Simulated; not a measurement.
# Charge state −1 of V_Al-H in Al2O3 (R-3c)

One charge state (−1) of a complex in Al2O3 (R-3c), run in a cell of 80 host atoms with 1 Al taken out and 1 H put in.

Main program and level: unnamed code; plane-wave PAW DFT, PBEsol; relaxation and single points of a defect supercell at fixed charge in a uniform background.

**1. The starting structure**

The cell holds 80 atoms: 31 Al, 48 O and 1 H. Cell: a = 10.280 Å, b = 10.280 Å, c = 10.280 Å, α = 55.3°, β = 55.3°, γ = 55.3°. It derives from Al2O3 (space group R-3c). Nearest the centre at fractional (0.426, 0.426, 0.426): H80 at 0.87 Å, O25 at 1.86 Å, O19 at 1.86 Å, O48 at 1.86 Å, O17 at 1.97 Å, O24 at 1.97 Å, O46 at 1.97 Å, Al1 at 2.66 Å. The cell carries charge −1.

Screening for the image-charge correction: ε∞ = (3.30, 3.30, 3.26), ε0 = (9.72, 9.72, 11.81), computed on the host (DFPT, PBEsol).

The cell's shortest repeat is 9.5 Å.

The run is spin-polarised, with the moment locked to 1 μB.

**2. Geometry, PBEsol**

Each atom starts 0.05 Å or so off its site in a random direction. Forces are taken at one point at (¼, ¼, ¼). The cell holds 1 electron more than the neutral one, with a uniform background that keeps it neutral on the whole. The electron count is odd, so at least one spin is unpaired; this run locks the moment at 1 μB.

The input, qm1_M1.relax/input.yaml:

```yaml
crystal:
  lattice:
    - [4.77386743, 2.75619364, 8.67653806]
    - [-4.77386743, 2.75619364, 8.67653806]
    - [0.0, -5.51238729, 8.67653806]
  atoms:
    - { symbol: Al, position: [0.32396044, 0.32396044, 0.32396044] }
    - { symbol: Al, position: [0.07396044, 0.07396044, 0.07396044] }
    - { symbol: Al, position: [0.17603956, 0.17603956, 0.17603956] }
    - { symbol: O, position: [0.22207012, 0.02792988, 0.375] }
    - { symbol: O, position: [0.47207012, 0.125, 0.27792988] }
    - { symbol: O, position: [0.02792988, 0.375, 0.22207012] }
    - { symbol: O, position: [0.375, 0.22207012, 0.02792988] }
    - { symbol: O, position: [0.125, 0.27792988, 0.47207012] }
    - { symbol: O, position: [0.27792988, 0.47207012, 0.125] }
    - { symbol: Al, position: [0.32396044, 0.32396044, 0.82396044] }
    - { symbol: Al, position: [0.42603956, 0.42603956, 0.92603956] }
    - { symbol: Al, position: [0.07396044, 0.07396044, 0.57396044] }
    - { symbol: Al, position: [0.17603956, 0.17603956, 0.67603956] }
    - { symbol: O, position: [0.22207012, 0.02792988, 0.875] }
    - { symbol: O, position: [0.47207012, 0.125, 0.77792988] }
    - { symbol: O, position: [0.02792988, 0.375, 0.72207012] }
    - { symbol: O, position: [0.375, 0.22207012, 0.52792988] }
    - { symbol: O, position: [0.125, 0.27792988, 0.97207012] }
    - { symbol: O, position: [0.27792988, 0.47207012, 0.625] }
    - { symbol: Al, position: [0.32396044, 0.82396044, 0.32396044] }
    - { symbol: Al, position: [0.42603956, 0.92603956, 0.42603956] }
    - { symbol: Al, position: [0.07396044, 0.57396044, 0.07396044] }
    - { symbol: Al, position: [0.17603956, 0.67603956, 0.17603956] }
    - { symbol: O, position: [0.22207012, 0.52792988, 0.375] }
    - { symbol: O, position: [0.47207012, 0.625, 0.27792988] }
    - { symbol: O, position: [0.02792988, 0.875, 0.22207012] }
    - { symbol: O, position: [0.375, 0.72207012, 0.02792988] }
    - { symbol: O, position: [0.125, 0.77792988, 0.47207012] }
    - { symbol: O, position: [0.27792988, 0.97207012, 0.125] }
    - { symbol: Al, position: [0.32396044, 0.82396044, 0.82396044] }
    - { symbol: Al, position: [0.42603956, 0.92603956, 0.92603956] }
    - { symbol: Al, position: [0.07396044, 0.57396044, 0.57396044] }
    - { symbol: Al, position: [0.17603956, 0.67603956, 0.67603956] }
    - { symbol: O, position: [0.22207012, 0.52792988, 0.875] }
    - { symbol: O, position: [0.47207012, 0.625, 0.77792988] }
    - { symbol: O, position: [0.02792988, 0.875, 0.72207012] }
    - { symbol: O, position: [0.375, 0.72207012, 0.52792988] }
    - { symbol: O, position: [0.125, 0.77792988, 0.97207012] }
    - { symbol: O, position: [0.27792988, 0.97207012, 0.625] }
    - { symbol: Al, position: [0.82396044, 0.32396044, 0.32396044] }
    - { symbol: Al, position: [0.92603956, 0.42603956, 0.42603956] }
    - { symbol: Al, position: [0.57396044, 0.07396044, 0.07396044] }
    - { symbol: Al, position: [0.67603956, 0.17603956, 0.17603956] }
    - { symbol: O, position: [0.72207012, 0.02792988, 0.375] }
    - { symbol: O, position: [0.97207012, 0.125, 0.27792988] }
    - { symbol: O, position: [0.52792988, 0.375, 0.22207012] }
    - { symbol: O, position: [0.875, 0.22207012, 0.02792988] }
    - { symbol: O, position: [0.625, 0.27792988, 0.47207012] }
    - { symbol: O, position: [0.77792988, 0.47207012, 0.125] }
    - { symbol: Al, position: [0.82396044, 0.32396044, 0.82396044] }
    - { symbol: Al, position: [0.92603956, 0.42603956, 0.92603956] }
    - { symbol: Al, position: [0.57396044, 0.07396044, 0.57396044] }
    - { symbol: Al, position: [0.67603956, 0.17603956, 0.67603956] }
    - { symbol: O, position: [0.72207012, 0.02792988, 0.875] }
    - { symbol: O, position: [0.97207012, 0.125, 0.77792988] }
    - { symbol: O, position: [0.52792988, 0.375, 0.72207012] }
    - { symbol: O, position: [0.875, 0.22207012, 0.52792988] }
    - { symbol: O, position: [0.625, 0.27792988, 0.97207012] }
    - { symbol: O, position: [0.77792988, 0.47207012, 0.625] }
    - { symbol: Al, position: [0.82396044, 0.82396044, 0.32396044] }
    - { symbol: Al, position: [0.92603956, 0.92603956, 0.42603956] }
    - { symbol: Al, position: [0.57396044, 0.57396044, 0.07396044] }
    - { symbol: Al, position: [0.67603956, 0.67603956, 0.17603956] }
    - { symbol: O, position: [0.72207012, 0.52792988, 0.375] }
    - { symbol: O, position: [0.97207012, 0.625, 0.27792988] }
    - { symbol: O, position: [0.52792988, 0.875, 0.22207012] }
    - { symbol: O, position: [0.875, 0.72207012, 0.02792988] }
    - { symbol: O, position: [0.625, 0.77792988, 0.47207012] }
    - { symbol: O, position: [0.77792988, 0.97207012, 0.125] }
    - { symbol: Al, position: [0.82396044, 0.82396044, 0.82396044] }
    - { symbol: Al, position: [0.92603956, 0.92603956, 0.92603956] }
    - { symbol: Al, position: [0.57396044, 0.57396044, 0.57396044] }
    - { symbol: Al, position: [0.67603956, 0.67603956, 0.67603956] }
    - { symbol: O, position: [0.72207012, 0.52792988, 0.875] }
    - { symbol: O, position: [0.97207012, 0.625, 0.77792988] }
    - { symbol: O, position: [0.52792988, 0.875, 0.72207012] }
    - { symbol: O, position: [0.875, 0.72207012, 0.52792988] }
    - { symbol: O, position: [0.625, 0.77792988, 0.97207012] }
    - { symbol: O, position: [0.77792988, 0.97207012, 0.625] }
    - { symbol: H, position: [0.518791, 0.357068, 0.447435] }
  host:
    repeats: [2, 2, 2]
    atoms:
      - { symbol: Al, position: [0.64792089, 0.64792089, 0.64792089] }
      - { symbol: Al, position: [0.85207911, 0.85207911, 0.85207911] }
      # ... 8 more atoms of the perfect host
total_charge: -1
basis:
  ecutwfc: 420
  xc_grid: 2
hamiltonian:
  xc: pbesol
kpoints:
  mp_grid: { grid: [1, 1, 1], shift: [0.25, 0.25, 0.25] }
magnetization:
  spin_polarized: true
  initial_magnetization: 1
  spin_locking: { lock_magnetization: hard }
scf:
  occupations: { method: fixed }
  max_iter: 80
output:
  forces: true
  charged_corrections:
    epsilon: [3.3, 3.3, 3.26]
    static_epsilon: [9.72, 9.72, 11.81]
    defect_position: [0.426048, 0.426048, 0.426048]
relax:
  f_tol: 0.02
  max_steps: 80
  random_displacement: { amplitude: 0.05, seed: 6042 }
checkpoint:
  write: "../qm1_M1.relax.run"
  compress: false
  write_wavefunctions: true
  write_every: 100000
```

The run is started by

```bash
dft run input.yaml --threads 8 --pin off --max-ram 22609MiB --backend cpu --events-out ev --progress --plain --runs-dir out
```

Numbers of over 12 decimals in the logs are rounded to 6 here.

The program printed:

```text
[... repeated set-up lines and file paths are left out, and long positions are rounded to six places ...]
Engine: dft, aarch64-unknown-linux-gnu
Pseudopotentials: kind: paw
Pseudopotential: Al, paw, valence charge 3, recommended cutoff 420 eV (normal), Al.paw
Pseudopotential: O, paw, valence charge 6, recommended cutoff 420 eV (normal), O.paw
Pseudopotential: H, paw, valence charge 1, recommended cutoff 420 eV (normal), H.paw
Functional definition: PBEsol
  exchange = pbesol_x
  correlation = pbesol_c
Crystal: 80 atoms, lattice volume = 684.980 Å³
Basis set: ecut = 420 eV, 13367 PW (Γ), exchange–correlation on 144×144×144 points (8 copies of the dense FFT grid, shifted against one another)
Bands: 272, of which v1, the nominal top of the filled ones, is band 192 counted from 1 (191 counted from 0)
Symmetry: 1 space group operations
k-points: 1
Non-local potential: Al, projectors of the file, l = 0: 2, l = 1: 2, l = 2: 1
Non-local potential: O, projectors of the file, l = 0: 2, l = 1: 2, l = 2: 1
Non-local potential: H, projectors of the file, l = 0: 2, l = 1: 1
PAW form: soft (Blöchl's): semilocal exchange-correlation on the pseudo side does not see the compensation charge
PAW frozen core: Al, regenerated for the run's functional, and the local potential with it (the file was generated under x = pbe(κ = 0.804, μ = 0.219515), c = pbe(β = 0.066725))
PAW frozen core: O, regenerated for the run's functional, and the local potential with it (the file was generated under x = pbe(κ = 0.804, μ = 0.219515), c = pbe(β = 0.066725))
PAW one-centre angular grid: Al, 110 points (default); XC on 64 Gauss nodes
PAW one-centre angular grid: O, 110 points (default); XC on 64 Gauss nodes
PAW one-centre angular grid: H, 110 points (default); XC on 64 Gauss nodes
Initial density: superposition of atomic densities (chi_scale 0.1, normalization cell, long waves kept (reshape's long-wave potential 0.16 eV rms))
Starting moments: Σ|m| = 1 μB on 80 of 80 sites
Initial wavefunctions: pseudopotential atomic-orbital guess
Functional: x = pbesol(κ = 0.804, μ = 0.123457), c = pbesol(β = 0.046)
SCF iter   1: F=—  HF=-43325.628542 eV  |F-HF|=—  |Δ(HF+E_count)|=         —  Δρ=5.66e-2 (↑5.56e-2 ↓5.66e-2)  dr2=8.32e1  dr2_m=4.37e-1  M=1.000 μB ∫|m|=1.021 μB  β_m=0.30  ethr=3.10e-3  ⟨swp⟩=5.0  Hψ=1640  notcnv=0  defer=156
preconditioner: auto → Resta (q_TF=auto, 2.476 Å⁻¹)  ε∞=3.3  [insulator: Δε(μ)=0.152 eV  Ē_g=18.194 eV  n_scr=174 (ndim 8)  ℏωp=27.8 eV  f_vac=0.000  ε∞_Penn≈3.3]
spin=Collinear: Resta preconditioning applied to the charge; magnetization (m = ρ↑ − ρ↓) channel mixes plain (no charge-response kernel on spin).
SCF iter   2: F=—  HF=-43307.469740 eV  |F-HF|=—  |Δ(HF+E_count)|=    1.82e1  Δρ=3.37e-2 (↑2.81e-2 ↓3.37e-2)  dr2=2.36e1  dr2_m=5.99e-1  M=1.000 μB ∫|m|=1.040 μB  β_m=0.42  ethr=3.10e-3  ⟨swp⟩=2.5  Hψ=917  notcnv=0  defer=156
SCF iter   3: F=—  HF=-43303.625781 eV  |F-HF|=—  |Δ(HF+E_count)|=    3.84e0  Δρ=2.96e-2 (↑1.67e-2 ↓2.96e-2)  dr2=1.10e1  dr2_m=5.93e-1  M=1.000 μB ∫|m|=1.091 μB  β_m=0.38  ethr=3.10e-3  ⟨swp⟩=3.0  Hψ=784  notcnv=0  defer=157
SCF iter   4: F=—  HF=-43301.893059 eV  |F-HF|=—  |Δ(HF+E_count)|=    1.73e0  Δρ=1.90e-2 (↑1.02e-2 ↓1.90e-2)  dr2=3.64e0  dr2_m=3.63e-1  M=1.000 μB ∫|m|=1.091 μB  β_m=0.57  ethr=2.88e-3  ⟨swp⟩=2.0  Hψ=722  notcnv=0  defer=156
SCF iter   5: F=—  HF=-43301.852352 eV  |F-HF|=—  |Δ(HF+E_count)|=   4.07e-2  Δρ=1.78e-2 (↑6.90e-3 ↓1.78e-2)  dr2=3.53e0  dr2_m=3.03e-1  M=1.000 μB ∫|m|=1.076 μB  β_m=0.50  ethr=9.50e-4  ⟨swp⟩=2.5  Hψ=776  notcnv=0  defer=157
SCF iter   6: F=—  HF=-43301.608818 eV  |F-HF|=—  |Δ(HF+E_count)|=   2.44e-1  Δρ=1.81e-2 (↑1.66e-3 ↓1.81e-2)  dr2=3.20e0  dr2_m=4.94e-1  M=1.000 μB ∫|m|=1.131 μB  β_m=0.42  ethr=9.22e-4  ⟨swp⟩=2.5  Hψ=636  notcnv=0  defer=157
SCF iter   7: F=—  HF=-43301.507562 eV  |F-HF|=—  |Δ(HF+E_count)|=   1.01e-1  Δρ=1.34e-2 (↑1.76e-3 ↓1.34e-2)  dr2=1.61e0  dr2_m=2.39e-1  M=1.000 μB ∫|m|=1.090 μB  β_m=0.41  ethr=8.35e-4  ⟨swp⟩=2.0  Hψ=482  notcnv=0  defer=154
SCF iter   8: F=—  HF=-43301.430700 eV  |F-HF|=—  |Δ(HF+E_count)|=   7.69e-2  Δρ=7.34e-3 (↑6.97e-4 ↓7.34e-3)  dr2=4.45e-1  dr2_m=9.02e-2  M=1.000 μB ∫|m|=1.085 μB  β_m=0.70  ethr=4.20e-4  ⟨swp⟩=2.0  Hψ=396  notcnv=0  defer=155
SCF iter   9: F=—  HF=-43301.466372 eV  |F-HF|=—  |Δ(HF+E_count)|=   3.57e-2  Δρ=1.24e-2 (↑7.60e-4 ↓1.24e-2)  dr2=1.24e0  dr2_m=2.48e-1  M=1.000 μB ∫|m|=1.101 μB  β_m=0.55  ethr=1.16e-4  ⟨swp⟩=2.0  Hψ=716  notcnv=0  defer=157  recentre
SCF iter  10: F=—  HF=-43301.423354 eV  |F-HF|=—  |Δ(HF+E_count)|=   4.30e-2  Δρ=1.59e-3 (↑3.56e-4 ↓1.59e-3)  dr2=2.28e-2  dr2_m=3.38e-3  M=1.000 μB ∫|m|=1.072 μB  β_m=0.45  ethr=1.16e-4  ⟨swp⟩=2.0  Hψ=548  notcnv=0  defer=157
SCF iter  11: F=—  HF=-43301.423190 eV  |F-HF|=—  |Δ(HF+E_count)|=   1.64e-4  Δρ=1.72e-3 (↑1.87e-4 ↓1.72e-3)  dr2=2.41e-2  dr2_m=4.37e-3  M=1.000 μB ∫|m|=1.073 μB  β_m=0.45  ethr=5.96e-6  ⟨swp⟩=2.0  Hψ=692  notcnv=0  defer=157
SCF iter  12: F=—  HF=-43301.422765 eV  |F-HF|=—  |Δ(HF+E_count)|=   4.25e-4  Δρ=9.30e-4 (↑1.06e-4 ↓9.30e-4)  dr2=7.75e-3  dr2_m=1.29e-3  M=1.000 μB ∫|m|=1.074 μB  β_m=0.41  ethr=5.96e-6  ⟨swp⟩=2.0  Hψ=402  notcnv=0  defer=156
[...]
relax step   2: F+E_penalty+E_count = -43303.40956643 eV  Δ(F+E_penalty+E_count) = -1.986e0 eV  max|allowed force component| = 2.467e0 eV/Å  Δτ_max = 0.1392 Å  (16 SCF iters, dr2 threshold 1.00e-4 eV, accepted)
relax step   3: F+E_penalty+E_count = -43304.06375857 eV  Δ(F+E_penalty+E_count) = -6.542e-1 eV  max|allowed force component| = 6.495e0 eV/Å  Δτ_max = 0.1434 Å  (13 SCF iters, dr2 threshold 1.00e-4 eV, accepted)
relax step   4: F+E_penalty+E_count = -43304.59805589 eV  Δ(F+E_penalty+E_count) = -5.343e-1 eV  max|allowed force component| = 6.293e-1 eV/Å  Δτ_max = 0.1468 Å  (12 SCF iters, dr2 threshold 1.00e-4 eV, accepted)
relax step   5: F+E_penalty+E_count = -43304.63101708 eV  Δ(F+E_penalty+E_count) = -3.296e-2 eV  max|allowed force component| = 1.500e-1 eV/Å  Δτ_max = 0.0494 Å  (13 SCF iters, dr2 threshold 2.48e-5 eV, accepted)
relax step   6: F+E_penalty+E_count = -43304.64600905 eV  Δ(F+E_penalty+E_count) = -1.499e-2 eV  max|allowed force component| = 2.863e-2 eV/Å  Δτ_max = 0.0219 Å  (11 SCF iters, dr2 threshold 1.41e-6 eV, accepted)
relax step   7: F+E_penalty+E_count = -43304.64610309 eV  Δ(F+E_penalty+E_count) = -9.404e-5 eV  max|allowed force component| = 4.248e-2 eV/Å  Δτ_max = 0.0280 Å  (13 SCF iters, accepted)
[...]
relax step   8: F+E_penalty+E_count = -43304.64659890 eV  Δ(F+E_penalty+E_count) = -4.958e-4 eV  max|allowed force component| = 7.183e-3 eV/Å  Δτ_max = 0.0179 Å  (11 SCF iters, accepted)
NSCF: frozen V_eff on 1 k-points
the band table was solved once a step of the walk had ended and its energy, with any forces and stress, was formed, with the checks that follow a solve (2826 applications of the Hamiltonian). They found nothing against the state; [...]
SCF converged after 11 iterations
Stability checked in part: among states of this total moment the steps that led to this state did not find it unstable. No probe was made; neither looks for a lower state of another moment (fixed_total_moment; see scf.lower_state_search)
Magnetization: 1.0000 μB (192.0000 up, 191.0000 down)
Absolute magnetization: 1.0865 μB (∫|ρ↑−ρ↓|, with the PAW one-centre terms)
Spin contamination: 0.0011 ħ² per cell (⟨S²⟩ above its minimum at these occupations)
Per-site moments (μB) at R_I (Å): [(-0.000753533, 0.769504), (-8.173731134833719e-5, 0.765149), (-1.7401315749350607e-5, 0.764353), [... 77 left out ...]
Free energy (F): -43304.646599 eV
Harris-Foulkes:  -43304.646599 eV  (|F-HF|=2.04e-9)
Internal energy: -43304.646599 eV  (E = F + TS)
E sigma→0 (E₀):  -43304.646599 eV
Fermi energy:    7.688414 (↑ 7.529617, ↓ 7.688414) eV
--- Per-component energies (eV) ---
  E_band       = 376.120847
  E_kinetic    = 9422.329732
  E_local      = -15998.261835  (includes V_loc(G=0)·N_el)
  E_nonlocal   = 2609.896080
  E_hartree    = 5867.025003
  E_xc         = -4820.433079
  E_vxc        = -5528.393736  (∫ρ·V_xc dr)
  E_paw        = -21442.210786  (= ΣΔE_a)
  E_vpaw       = -1863.619462  (= ΣTr[D̂ρ^β])
  E_aug_tail   = 0.120051  (compensation charges beyond the density's cutoff)
  E_ewald      = -18945.398896
  E_core_change = 2.287129  (= ΣΔE_core)
  E_smearing   = -0.000000  (= −TS)
  E_closure    = 0.000000  (closes the sum)
  E_deformation_potential = -18.262231  (in the stress; not in F)
  Σ components = -43304.646599   (vs F -43304.646599, Δ=0.00e0)
--- Forces (eV/Å), atoms counted from 1 ---
  atom   1  Al    -0.00292017     0.00198924     0.00616140
  atom   2  Al     0.00249386    -0.00127309    -0.00071803
  [... 14 atoms left out ...]
  atom  17  O      0.00153705     0.00273398     0.00180761
  [... 1 atom left out ...]
  atom  19  O      0.00163878    -0.00173452    -0.00106650
  [... 4 atoms left out ...]
  atom  24  O      0.00108741    -0.00027825     0.00058521
  atom  25  O      0.00090336    -0.00157073    -0.00148071
  [... 6 atoms left out ...]
  atom  32  Al    -0.00076536     0.00268393    -0.00434695
  [... 13 atoms left out ...]
  atom  46  O      0.00112749    -0.00260636     0.00232031
  [... 1 atom left out ...]
  atom  48  O     -0.00262069    -0.00200451    -0.00718302
  [... 13 atoms left out ...]
  atom  62  Al    -0.00015418    -0.00281808     0.00018428
  [... 17 atoms left out ...]
  atom  80  H     -0.00475167     0.00066814     0.00245232
  max |Σ_I F_I| component: 7.24e-6 eV/Å
--- Charged-cell corrections in eV (Makov–Payne, q = -1.000 e, ε = [9.720, 9.720, 11.810]) ---
  F (periodic)     = -43304.646599  (uncorrected; the corrections below are reported, never added to it)
  E_corr1          = +0.227441  (monopole, q²α_M/2ε̄L, of the cell on which ε is isotropic)
  F Makov-Payne    = -43304.419158  (F + E_corr1; no measured alignment; for a localised charge, not one spread in a band: unchecked)
  no potential alignment in this run, which stands beside a crystal: run the host's input off dft write-host-input, and read the two finished runs by dft place-levels (neither reads a slab, a wire or a sheet, whose cell leaves a vacuum)
--- Band table (eV) ---
  k-point 0 ↑: bands = ["-11.8964", "-11.5126", "-11.1624", "-10.8482", [... 264 left out ...] "20.4057", "20.4242", "20.4622", "20.4962"]
  k-point 0 ↓: bands = ["-11.8864", "-11.5070", "-11.1485", "-10.8402", [... 264 left out ...] "20.4120", "20.4314", "20.4684", "20.5023"]
--- Relaxed structure (8 steps of the walk, 8 accepted, 0 SCFs on fresh bases) ---
  F+E_penalty+E_count = -43304.64659890 eV   max|allowed force component| = 7.183e-3 eV/Å
  atoms:
    - { symbol: Al, position: [0.330620, 0.330162, 0.329925] }
    - { symbol: Al, position: [0.073748, 0.074363, 0.073527] }
    [... 14 atoms left out ...]
    - { symbol: O, position: [0.371763, 0.208760, 0.532288] }
    [... 1 atom left out ...]
    - { symbol: O, position: [0.266790, 0.475818, 0.636990] }
    [... 4 atoms left out ...]
    - { symbol: O, position: [0.208277, 0.532200, 0.370113] }
    - { symbol: O, position: [0.477127, 0.635621, 0.266475] }
    [... 6 atoms left out ...]
    - { symbol: Al, position: [0.089495, 0.567684, 0.565606] }
    [... 13 atoms left out ...]
    - { symbol: O, position: [0.532311, 0.370841, 0.209421] }
    [... 1 atom left out ...]
    - { symbol: O, position: [0.629234, 0.278023, 0.469714] }
    [... 13 atoms left out ...]
    - { symbol: Al, position: [0.567767, 0.566603, 0.087802] }
    [... 17 atoms left out ...]
    - { symbol: H, position: [0.527804, 0.382799, 0.454733] }
```

The job ended after 2 min (8 threads of Arm Neoverse V2, shared host; peak memory 2.3 GiB; 15 min of CPU time).

The steps of the relaxation:

```tsv
step	energy less that of the first step (eV)	largest force component (eV/Å)
1	0.0000	3.6406
2	-1.9865	2.4673
3	-2.6407	6.4948
4	-3.1750	0.6293
5	-3.2079	0.1500
6	-3.2229	0.0286
7	-3.2230	0.0425
8	-3.2235	0.0072
```

The atoms that moved most (Å, from the sites as typed, ahead of the random displacement, the mean shift of all atoms taken out):

```tsv
atom	dx	dy	dz	length
H80	-0.079	0.052	0.363	0.375
Al1	0.003	-0.001	0.161	0.161
O24	-0.085	-0.003	-0.127	0.153
O17	0.049	-0.073	-0.108	0.139
O46	0.042	0.067	-0.110	0.135
Al32	0.105	0.068	0.006	0.125
O19	-0.070	-0.090	0.038	0.120
Al62	0.006	-0.117	0.000	0.117
```

The largest force component ends at 0.0072 eV/Å, within the tolerance of 0.02 eV/Å. The energy fell by 3.22 eV, counted from the randomly displaced start.

Neighbours of the ideal centre at the end:

```tsv
atom	distance (Å)
H80	1.025
O48	1.885
O25	1.974
O19	1.979
O46	2.107
O17	2.108
O24	2.122
Al1	2.494
```

Neighbours of the added atoms: H80: O48 0.99, O25 2.16, O19 2.24 Å.

(Part 1 of 2 ends here.)

[Logs are printed without paths, hosts, clocks, repeated set-up lines and the standing remarks that a program may print on its own settings, such as how far it seeks lower states.]

[Hosts, paths, dates, database ids (printed as entryN), source tags and the programs' standing remarks are cut or masked in the printed files.]

[A defect's name tells the site on which it was built; relaxed atoms can leave that site.]

[For some hosts the program warned that the k-mesh of the response run may be too coarse for force constants and the static dielectric constant; such warnings are not shown here.]
